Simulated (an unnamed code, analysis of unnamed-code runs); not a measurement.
# Preparing Li9S3N (Pm-3m) as a host crystal, part 2 of 3

Aim: the runs on the perfect crystal Li9S3N (Pm-3m) that a defect calculation needs first.

unnamed code; plane-wave PAW DFT, PBEsol; single point of the host's primitive cell on a dense mesh (the session's first sound run).

So far: The starting structure; Primitive cell on a dense mesh; Self-consistent run.

## (4) Defect free supercell relaxed from its symmetric sites

This cell, the one that will hold the defects, is built from the relaxed host. Its coarser k-points can move the atoms a little, so it is relaxed from the symmetric sites, as the reference for the test of stability.

This step: plane-wave PAW DFT, PBEsol; relaxation of the defect-free supercell from its symmetric sites (unnamed code).

Input file pristine.symmetric/input.yaml:

```yaml
crystal:
  lattice:
    - [10.9094560367, 5.4547280184, 0.0]
    - [-5.4547280184, 5.4547280184, 0.0]
    - [0.0, 0.0, 10.9094560367]
  atoms:
    - { symbol: Li, position: [0.0, 0.2169627367, 0.3915186316] }
    - { symbol: Li, position: [0.3333333333, 0.8836294034, 0.3915186316] }
    - { symbol: Li, position: [0.6666666667, 0.55029607, 0.3915186316] }
    - { symbol: Li, position: [0.1446418244, 0.0723209122, 0.1084813684] }
    - { symbol: Li, position: [0.4779751577, 0.7389875789, 0.1084813684] }
    - { symbol: Li, position: [0.8113084911, 0.4056542455, 0.1084813684] }
    - { symbol: Li, position: [0.1886915089, 0.5943457545, 0.3915186316] }
    - { symbol: Li, position: [0.5220248423, 0.2610124211, 0.3915186316] }
    - { symbol: Li, position: [0.8553581756, 0.9276790878, 0.3915186316] }
    - { symbol: Li, position: [0.0, 0.7830372633, 0.1084813684] }
    - { symbol: Li, position: [0.3333333333, 0.44970393, 0.1084813684] }
    - { symbol: Li, position: [0.6666666667, 0.1163705966, 0.1084813684] }
    - { symbol: Li, position: [0.0, 0.2169627367, 0.1084813684] }
    - { symbol: Li, position: [0.3333333333, 0.8836294034, 0.1084813684] }
    - { symbol: Li, position: [0.6666666667, 0.55029607, 0.1084813684] }
    - { symbol: Li, position: [0.1886915089, 0.5943457545, 0.1084813684] }
    - { symbol: Li, position: [0.5220248423, 0.2610124211, 0.1084813684] }
    - { symbol: Li, position: [0.8553581756, 0.9276790878, 0.1084813684] }
    - { symbol: Li, position: [0.0, 0.5, 0.25] }
    - { symbol: Li, position: [0.3333333333, 0.1666666667, 0.25] }
    - { symbol: Li, position: [0.6666666667, 0.8333333333, 0.25] }
    - { symbol: Li, position: [0.0, 0.7830372633, 0.3915186316] }
    - { symbol: Li, position: [0.3333333333, 0.44970393, 0.3915186316] }
    - { symbol: Li, position: [0.6666666667, 0.1163705966, 0.3915186316] }
    - { symbol: Li, position: [0.1446418244, 0.0723209122, 0.3915186316] }
    - { symbol: Li, position: [0.4779751577, 0.7389875789, 0.3915186316] }
    - { symbol: Li, position: [0.8113084911, 0.4056542455, 0.3915186316] }
    - { symbol: S, position: [0.0, 0.5, 0.0] }
    - { symbol: S, position: [0.3333333333, 0.1666666667, 0.0] }
    - { symbol: S, position: [0.6666666667, 0.8333333333, 0.0] }
    - { symbol: S, position: [0.1666666667, 0.3333333333, 0.25] }
    - { symbol: S, position: [0.5, 0.0, 0.25] }
    - { symbol: S, position: [0.8333333333, 0.6666666667, 0.25] }
    - { symbol: S, position: [0.1666666667, 0.8333333333, 0.25] }
    - { symbol: S, position: [0.5, 0.5, 0.25] }
    - { symbol: S, position: [0.8333333333, 0.1666666667, 0.25] }
    - { symbol: "N", position: [0.0, 0.0, 0.0] }
    - { symbol: "N", position: [0.3333333333, 0.6666666667, 0.0] }
    - { symbol: "N", position: [0.6666666667, 0.3333333333, 0.0] }
    - { symbol: Li, position: [0.0, 0.2169627367, 0.8915186316] }
    - { symbol: Li, position: [0.3333333333, 0.8836294034, 0.8915186316] }
    - { symbol: Li, position: [0.6666666667, 0.55029607, 0.8915186316] }
    - { symbol: Li, position: [0.1446418244, 0.0723209122, 0.6084813684] }
    - { symbol: Li, position: [0.4779751577, 0.7389875789, 0.6084813684] }
    - { symbol: Li, position: [0.8113084911, 0.4056542455, 0.6084813684] }
    - { symbol: Li, position: [0.1886915089, 0.5943457545, 0.8915186316] }
    - { symbol: Li, position: [0.5220248423, 0.2610124211, 0.8915186316] }
    - { symbol: Li, position: [0.8553581756, 0.9276790878, 0.8915186316] }
    - { symbol: Li, position: [0.0, 0.7830372633, 0.6084813684] }
    - { symbol: Li, position: [0.3333333333, 0.44970393, 0.6084813684] }
    - { symbol: Li, position: [0.6666666667, 0.1163705966, 0.6084813684] }
    - { symbol: Li, position: [0.0, 0.2169627367, 0.6084813684] }
    - { symbol: Li, position: [0.3333333333, 0.8836294034, 0.6084813684] }
    - { symbol: Li, position: [0.6666666667, 0.55029607, 0.6084813684] }
    - { symbol: Li, position: [0.1886915089, 0.5943457545, 0.6084813684] }
    - { symbol: Li, position: [0.5220248423, 0.2610124211, 0.6084813684] }
    - { symbol: Li, position: [0.8553581756, 0.9276790878, 0.6084813684] }
    - { symbol: Li, position: [0.0, 0.5, 0.75] }
    - { symbol: Li, position: [0.3333333333, 0.1666666667, 0.75] }
    - { symbol: Li, position: [0.6666666667, 0.8333333333, 0.75] }
    - { symbol: Li, position: [0.0, 0.7830372633, 0.8915186316] }
    - { symbol: Li, position: [0.3333333333, 0.44970393, 0.8915186316] }
    - { symbol: Li, position: [0.6666666667, 0.1163705966, 0.8915186316] }
    - { symbol: Li, position: [0.1446418244, 0.0723209122, 0.8915186316] }
    - { symbol: Li, position: [0.4779751577, 0.7389875789, 0.8915186316] }
    - { symbol: Li, position: [0.8113084911, 0.4056542455, 0.8915186316] }
    - { symbol: S, position: [0.0, 0.5, 0.5] }
    - { symbol: S, position: [0.3333333333, 0.1666666667, 0.5] }
    - { symbol: S, position: [0.6666666667, 0.8333333333, 0.5] }
    - { symbol: S, position: [0.1666666667, 0.3333333333, 0.75] }
    - { symbol: S, position: [0.5, 0.0, 0.75] }
    - { symbol: S, position: [0.8333333333, 0.6666666667, 0.75] }
    - { symbol: S, position: [0.1666666667, 0.8333333333, 0.75] }
    - { symbol: S, position: [0.5, 0.5, 0.75] }
    - { symbol: S, position: [0.8333333333, 0.1666666667, 0.75] }
    - { symbol: "N", position: [0.0, 0.0, 0.5] }
    - { symbol: "N", position: [0.3333333333, 0.6666666667, 0.5] }
    - { symbol: "N", position: [0.6666666667, 0.3333333333, 0.5] }
basis:
  ecutwfc: 520
  xc_grid: 2
hamiltonian:
  xc: pbesol
kpoints:
  mp_grid: { grid: [1, 1, 1] }
scf:
  occupations: { method: fermi_dirac, width: 0.01 }
  max_iter: 80
output:
  forces: true
relax:
  f_tol: 0.01
  max_steps: 60
  escape_saddle: false
checkpoint:
  write: "../pristine.symmetric.run"
  compress: false
  write_wavefunctions: false
  write_every: 100000
```

On the command line:

```console
dft run input.yaml --threads 4 --pin off --max-ram 7536MiB --backend cpu --events-out ev --progress --plain --runs-dir out
```

Numbers of over 12 decimals in the logs are rounded to 6 here.

What it wrote:

```text
[... repeated set-up lines and file paths are left out, and long positions are rounded to six places ...]
[...]
Crystal: 78 atoms, lattice volume = 973.802 Å³
Basis set: ecut = 520 eV, 26229 PW (Γ), exchange–correlation on 192×120×180 points (8 copies of the dense FFT grid, shifted against one another)
Bands: 228, of which v1, the nominal top of the filled ones, is band 150 counted from 1 (149 counted from 0)
Symmetry: 48 space group operations
[...]
k-points: 1
[...]
SCF iter   1: F=—  HF=-29241.155725 eV  |F-HF|=—  |Δ(HF+E_count)|=         —  Δρ=4.42e-3  dr2=1.76e-1  ethr=1.77e-3  ⟨swp⟩=7.0  Hψ=1137  notcnv=0  defer=29
[...]
SCF iter   6: F=-29241.085774 eV  HF=-29241.085774 eV  |F-HF|=8.61e-9  |Δ(HF+E_count)|=   1.46e-7  Δρ=2.35e-6  dr2=7.19e-8  ethr=6.49e-10  ⟨swp⟩=2.0  Hψ=536  notcnv=0
SCF 1 converged in 6 iterations: F = -29241.085774 eV  dr2 = 7.19e-8
[...]
relax step   1: F+E_penalty+E_count = -29241.08577352 eV  Δ(F+E_penalty+E_count) = +0.000e0 eV  max|allowed force component| = 6.535e-2 eV/Å  Δτ_max = 0.0000 Å  (6 SCF iters, dr2 threshold 2.50e-6 eV, accepted)
[... the SCF cycles and remarks between the steps are left out from here to the last step ...]
relax step   2: F+E_penalty+E_count = -29241.09794048 eV  Δ(F+E_penalty+E_count) = -1.217e-2 eV  max|allowed force component| = 2.489e-2 eV/Å  Δτ_max = 0.0081 Å  (6 SCF iters, dr2 threshold 2.67e-7 eV, accepted)
SCF iter   1: F=—  HF=-29241.101416 eV  |F-HF|=—  |Δ(HF+E_count)|=         —  Δρ=4.39e-4  dr2=1.57e-3  ethr=6.38e-6  ⟨swp⟩=5.0  Hψ=520  notcnv=0  defer=74
[...]
SCF iter   6: F=-29241.101119 eV  HF=-29241.101119 eV  |F-HF|=2.33e-10  |Δ(HF+E_count)|=   6.03e-9  Δρ=1.80e-7  dr2=3.43e-10  ethr=2.30e-12  ⟨swp⟩=1.0  Hψ=456  notcnv=0
SCF 3 converged in 6 iterations: F = -29241.101119 eV  dr2 = 3.43e-10
relax step   3: F+E_penalty+E_count = -29241.10111918 eV  Δ(F+E_penalty+E_count) = -3.179e-3 eV  max|allowed force component| = 8.785e-3 eV/Å  Δτ_max = 0.0077 Å  (6 SCF iters, accepted)
SCF converged after 6 iterations
Free energy (F): -29241.101119 eV
[...]
Internal energy: -29241.101119 eV  (E = F + TS)
E sigma→0 (E₀):  -29241.101119 eV
Fermi energy:    4.908094 eV
[...]
--- Forces (eV/Å), atoms counted from 1 ---
  atom   1  Li    -0.00483236     0.00483236     0.00424607
  atom   2  Li    -0.00483236     0.00483236     0.00424607
  atom   3  Li    -0.00483236     0.00483236     0.00424607
  atom   4  Li     0.00284994     0.00284994    -0.00878470
  atom   5  Li     0.00284994     0.00284994    -0.00878470
  atom   6  Li     0.00284994     0.00284994    -0.00878470
  atom   7  Li    -0.00284994    -0.00284994     0.00878470
  atom   8  Li    -0.00284994    -0.00284994     0.00878470
  atom   9  Li    -0.00284994    -0.00284994     0.00878470
  atom  10  Li     0.00483236    -0.00483236    -0.00424607
  atom  11  Li     0.00483236    -0.00483236    -0.00424607
  atom  12  Li     0.00483236    -0.00483236    -0.00424607
  atom  13  Li    -0.00483236     0.00483236    -0.00424607
  atom  14  Li    -0.00483236     0.00483236    -0.00424607
  atom  15  Li    -0.00483236     0.00483236    -0.00424607
  atom  16  Li    -0.00284994    -0.00284994    -0.00878470
  atom  17  Li    -0.00284994    -0.00284994    -0.00878470
  atom  18  Li    -0.00284994    -0.00284994    -0.00878470
  atom  19  Li     0.00000000     0.00000000     0.00000000
  atom  20  Li     0.00000000     0.00000000     0.00000000
  atom  21  Li    -0.00000000    -0.00000000     0.00000000
  atom  22  Li     0.00483236    -0.00483236     0.00424607
  atom  23  Li     0.00483236    -0.00483236     0.00424607
  atom  24  Li     0.00483236    -0.00483236     0.00424607
  atom  25  Li     0.00284994     0.00284994     0.00878470
  atom  26  Li     0.00284994     0.00284994     0.00878470
  atom  27  Li     0.00284994     0.00284994     0.00878470
  atom  28  S     -0.00000000     0.00000000    -0.00000000
  atom  29  S      0.00000000    -0.00000000     0.00000000
  atom  30  S     -0.00000000    -0.00000000    -0.00000000
  atom  31  S     -0.00000000    -0.00000000     0.00000000
  atom  32  S      0.00000000    -0.00000000    -0.00000000
  atom  33  S     -0.00000000    -0.00000000    -0.00000000
  atom  34  S     -0.00000000    -0.00000000     0.00000000
  atom  35  S     -0.00000000     0.00000000     0.00000000
  atom  36  S      0.00000000    -0.00000000     0.00000000
  atom  37  N      0.00000000     0.00000000     0.00000000
  atom  38  N     -0.00000000    -0.00000000     0.00000000
  atom  39  N      0.00000000     0.00000000     0.00000000
  atom  40  Li    -0.00483236     0.00483236     0.00424607
[...]
atom  67  S     -0.00000000     0.00000000    -0.00000000
  atom  68  S      0.00000000     0.00000000     0.00000000
  atom  69  S      0.00000000    -0.00000000     0.00000000
  atom  70  S     -0.00000000    -0.00000000     0.00000000
  atom  71  S      0.00000000    -0.00000000    -0.00000000
  atom  72  S     -0.00000000     0.00000000     0.00000000
  atom  73  S     -0.00000000    -0.00000000    -0.00000000
  atom  74  S     -0.00000000    -0.00000000     0.00000000
  atom  75  S      0.00000000    -0.00000000     0.00000000
  atom  76  N      0.00000000    -0.00000000    -0.00000000
  atom  77  N      0.00000000    -0.00000000     0.00000000
  atom  78  N      0.00000000     0.00000000    -0.00000000
  max |Σ_I F_I| component: 2.69e-17 eV/Å
--- Relaxed structure (3 steps of the walk, 3 accepted, 0 SCFs on fresh bases) ---
  F+E_penalty+E_count = -29241.10111918 eV   max|allowed force component| = 8.785e-3 eV/Å
  atoms:
    - { symbol: Li, position: [0.0, 0.217593, 0.392671] }
    - { symbol: Li, position: [0.333333, 0.884260, 0.392671] }
    - { symbol: Li, position: [0.666667, 0.550927, 0.392671] }
    - { symbol: Li, position: [0.144002, 0.072001, 0.109460] }
    - { symbol: Li, position: [0.477335, 0.738668, 0.109460] }
    - { symbol: Li, position: [0.810669, 0.405334, 0.109460] }
    - { symbol: Li, position: [0.189331, 0.594666, 0.390540] }
    - { symbol: Li, position: [0.522665, 0.261332, 0.390540] }
    - { symbol: Li, position: [0.855998, 0.927999, 0.390540] }
    - { symbol: Li, position: [5.551115123125783e-17, 0.782407, 0.107329] }
    - { symbol: Li, position: [0.333333, 0.449073, 0.107329] }
    - { symbol: Li, position: [0.666667, 0.115740, 0.107329] }
    - { symbol: Li, position: [0.0, 0.217593, 0.107329] }
    - { symbol: Li, position: [0.333333, 0.884260, 0.107329] }
    - { symbol: Li, position: [0.666667, 0.550927, 0.107329] }
    - { symbol: Li, position: [0.189331, 0.594666, 0.109460] }
    - { symbol: Li, position: [0.522665, 0.261332, 0.109460] }
    - { symbol: Li, position: [0.855998, 0.927999, 0.109460] }
    - { symbol: Li, position: [0.0, 0.500000, 0.250000] }
    - { symbol: Li, position: [0.333333, 0.166667, 0.250000] }
    - { symbol: Li, position: [0.666667, 0.833333, 0.250000] }
    - { symbol: Li, position: [5.551115123125783e-17, 0.782407, 0.392671] }
    - { symbol: Li, position: [0.333333, 0.449073, 0.392671] }
    - { symbol: Li, position: [0.666667, 0.115740, 0.392671] }
    - { symbol: Li, position: [0.144002, 0.072001, 0.390540] }
    - { symbol: Li, position: [0.477335, 0.738668, 0.390540] }
    - { symbol: Li, position: [0.810669, 0.405334, 0.390540] }
    - { symbol: S, position: [0.0, 0.500000, 0] }
    - { symbol: S, position: [0.333333, 0.166667, 0] }
    - { symbol: S, position: [0.666667, 0.833333, 0] }
    - { symbol: S, position: [0.166667, 0.333333, 0.250000] }
    - { symbol: S, position: [0.500000, 0.0, 0.250000] }
    - { symbol: S, position: [0.833333, 0.666667, 0.250000] }
    - { symbol: S, position: [0.166667, 0.833333, 0.250000] }
    - { symbol: S, position: [0.500000, 0.500000, 0.250000] }
    - { symbol: S, position: [0.833333, 0.166667, 0.250000] }
    - { symbol: N, position: [0, 0, 0] }
    - { symbol: N, position: [0.333333, 0.666667, 0] }
    - { symbol: N, position: [0.666667, 0.333333, 0] }
    - { symbol: Li, position: [0.0, 0.217593, 0.892671] }
    - { symbol: Li, position: [0.333333, 0.884260, 0.892671] }
    - { symbol: Li, position: [0.666667, 0.550927, 0.892671] }
    - { symbol: Li, position: [0.144002, 0.072001, 0.609460] }
    - { symbol: Li, position: [0.477335, 0.738668, 0.609460] }
    - { symbol: Li, position: [0.810669, 0.405334, 0.609460] }
    - { symbol: Li, position: [0.189331, 0.594666, 0.890540] }
    - { symbol: Li, position: [0.522665, 0.261332, 0.890540] }
    - { symbol: Li, position: [0.855998, 0.927999, 0.890540] }
    - { symbol: Li, position: [5.551115123125783e-17, 0.782407, 0.607329] }
    - { symbol: Li, position: [0.333333, 0.449073, 0.607329] }
    - { symbol: Li, position: [0.666667, 0.115740, 0.607329] }
    - { symbol: Li, position: [0.0, 0.217593, 0.607329] }
    - { symbol: Li, position: [0.333333, 0.884260, 0.607329] }
    - { symbol: Li, position: [0.666667, 0.550927, 0.607329] }
    - { symbol: Li, position: [0.189331, 0.594666, 0.609460] }
    - { symbol: Li, position: [0.522665, 0.261332, 0.609460] }
    - { symbol: Li, position: [0.855998, 0.927999, 0.609460] }
    - { symbol: Li, position: [0.0, 0.500000, 0.750000] }
    - { symbol: Li, position: [0.333333, 0.166667, 0.750000] }
    - { symbol: Li, position: [0.666667, 0.833333, 0.750000] }
    - { symbol: Li, position: [5.551115123125783e-17, 0.782407, 0.892671] }
    - { symbol: Li, position: [0.333333, 0.449073, 0.892671] }
    - { symbol: Li, position: [0.666667, 0.115740, 0.892671] }
    - { symbol: Li, position: [0.144002, 0.072001, 0.890540] }
    - { symbol: Li, position: [0.477335, 0.738668, 0.890540] }
    - { symbol: Li, position: [0.810669, 0.405334, 0.890540] }
    - { symbol: S, position: [0.0, 0.500000, 0.500000] }
    - { symbol: S, position: [0.333333, 0.166667, 0.500000] }
    - { symbol: S, position: [0.666667, 0.833333, 0.500000] }
    - { symbol: S, position: [0.166667, 0.333333, 0.750000] }
    - { symbol: S, position: [0.500000, 0.0, 0.750000] }
    - { symbol: S, position: [0.833333, 0.666667, 0.750000] }
    - { symbol: S, position: [0.166667, 0.833333, 0.750000] }
    - { symbol: S, position: [0.500000, 0.500000, 0.750000] }
    - { symbol: S, position: [0.833333, 0.166667, 0.750000] }
    - { symbol: N, position: [0, 0, 0.500000] }
    - { symbol: N, position: [0.333333, 0.666667, 0.500000] }
    - { symbol: N, position: [0.666667, 0.333333, 0.500000] }
```

Wall time 8.8 s (4 threads of Intel Xeon Platinum 8488C (Sapphire Rapids), shared host); peak memory 1.3 GiB; 32 s of CPU time.

The steps of the relaxation:

```
step  energy less that of the first step (eV)  largest force component (eV/Å)
   1                                   0.0000                          0.0654
   2                                  -0.0122                          0.0249
   3                                  -0.0153                          0.0088
```

Forces are held to the 48 operations that the run works with; a distortion that breaks them can't arise in this run.

The atoms that moved most (Å):

```
atom      dx      dy      dz  length
 Li3  -0.003   0.003   0.013   0.013
Li42  -0.003   0.003   0.013   0.013
Li62   0.003  -0.003   0.013   0.013
Li23   0.003  -0.003   0.013   0.013
Li15  -0.003   0.003  -0.013   0.013
Li54  -0.003   0.003  -0.013   0.013
Li11   0.003  -0.003  -0.013   0.013
Li50   0.003  -0.003  -0.013   0.013
```

[end of part 2 of 3]

[Logs are printed without paths, hosts, clocks, repeated set-up lines and the standing remarks that a program may print on its own settings, such as how far it seeks lower states.]

[Hosts, paths, dates, database ids (printed as entryN), source tags and the programs' standing remarks are cut or masked in the printed files.]

[Runs of the host that timed out are not shown.]

[For some hosts the program warned that the k-mesh of the response run may be too coarse for force constants and the static dielectric constant; such warnings are not always shown.]
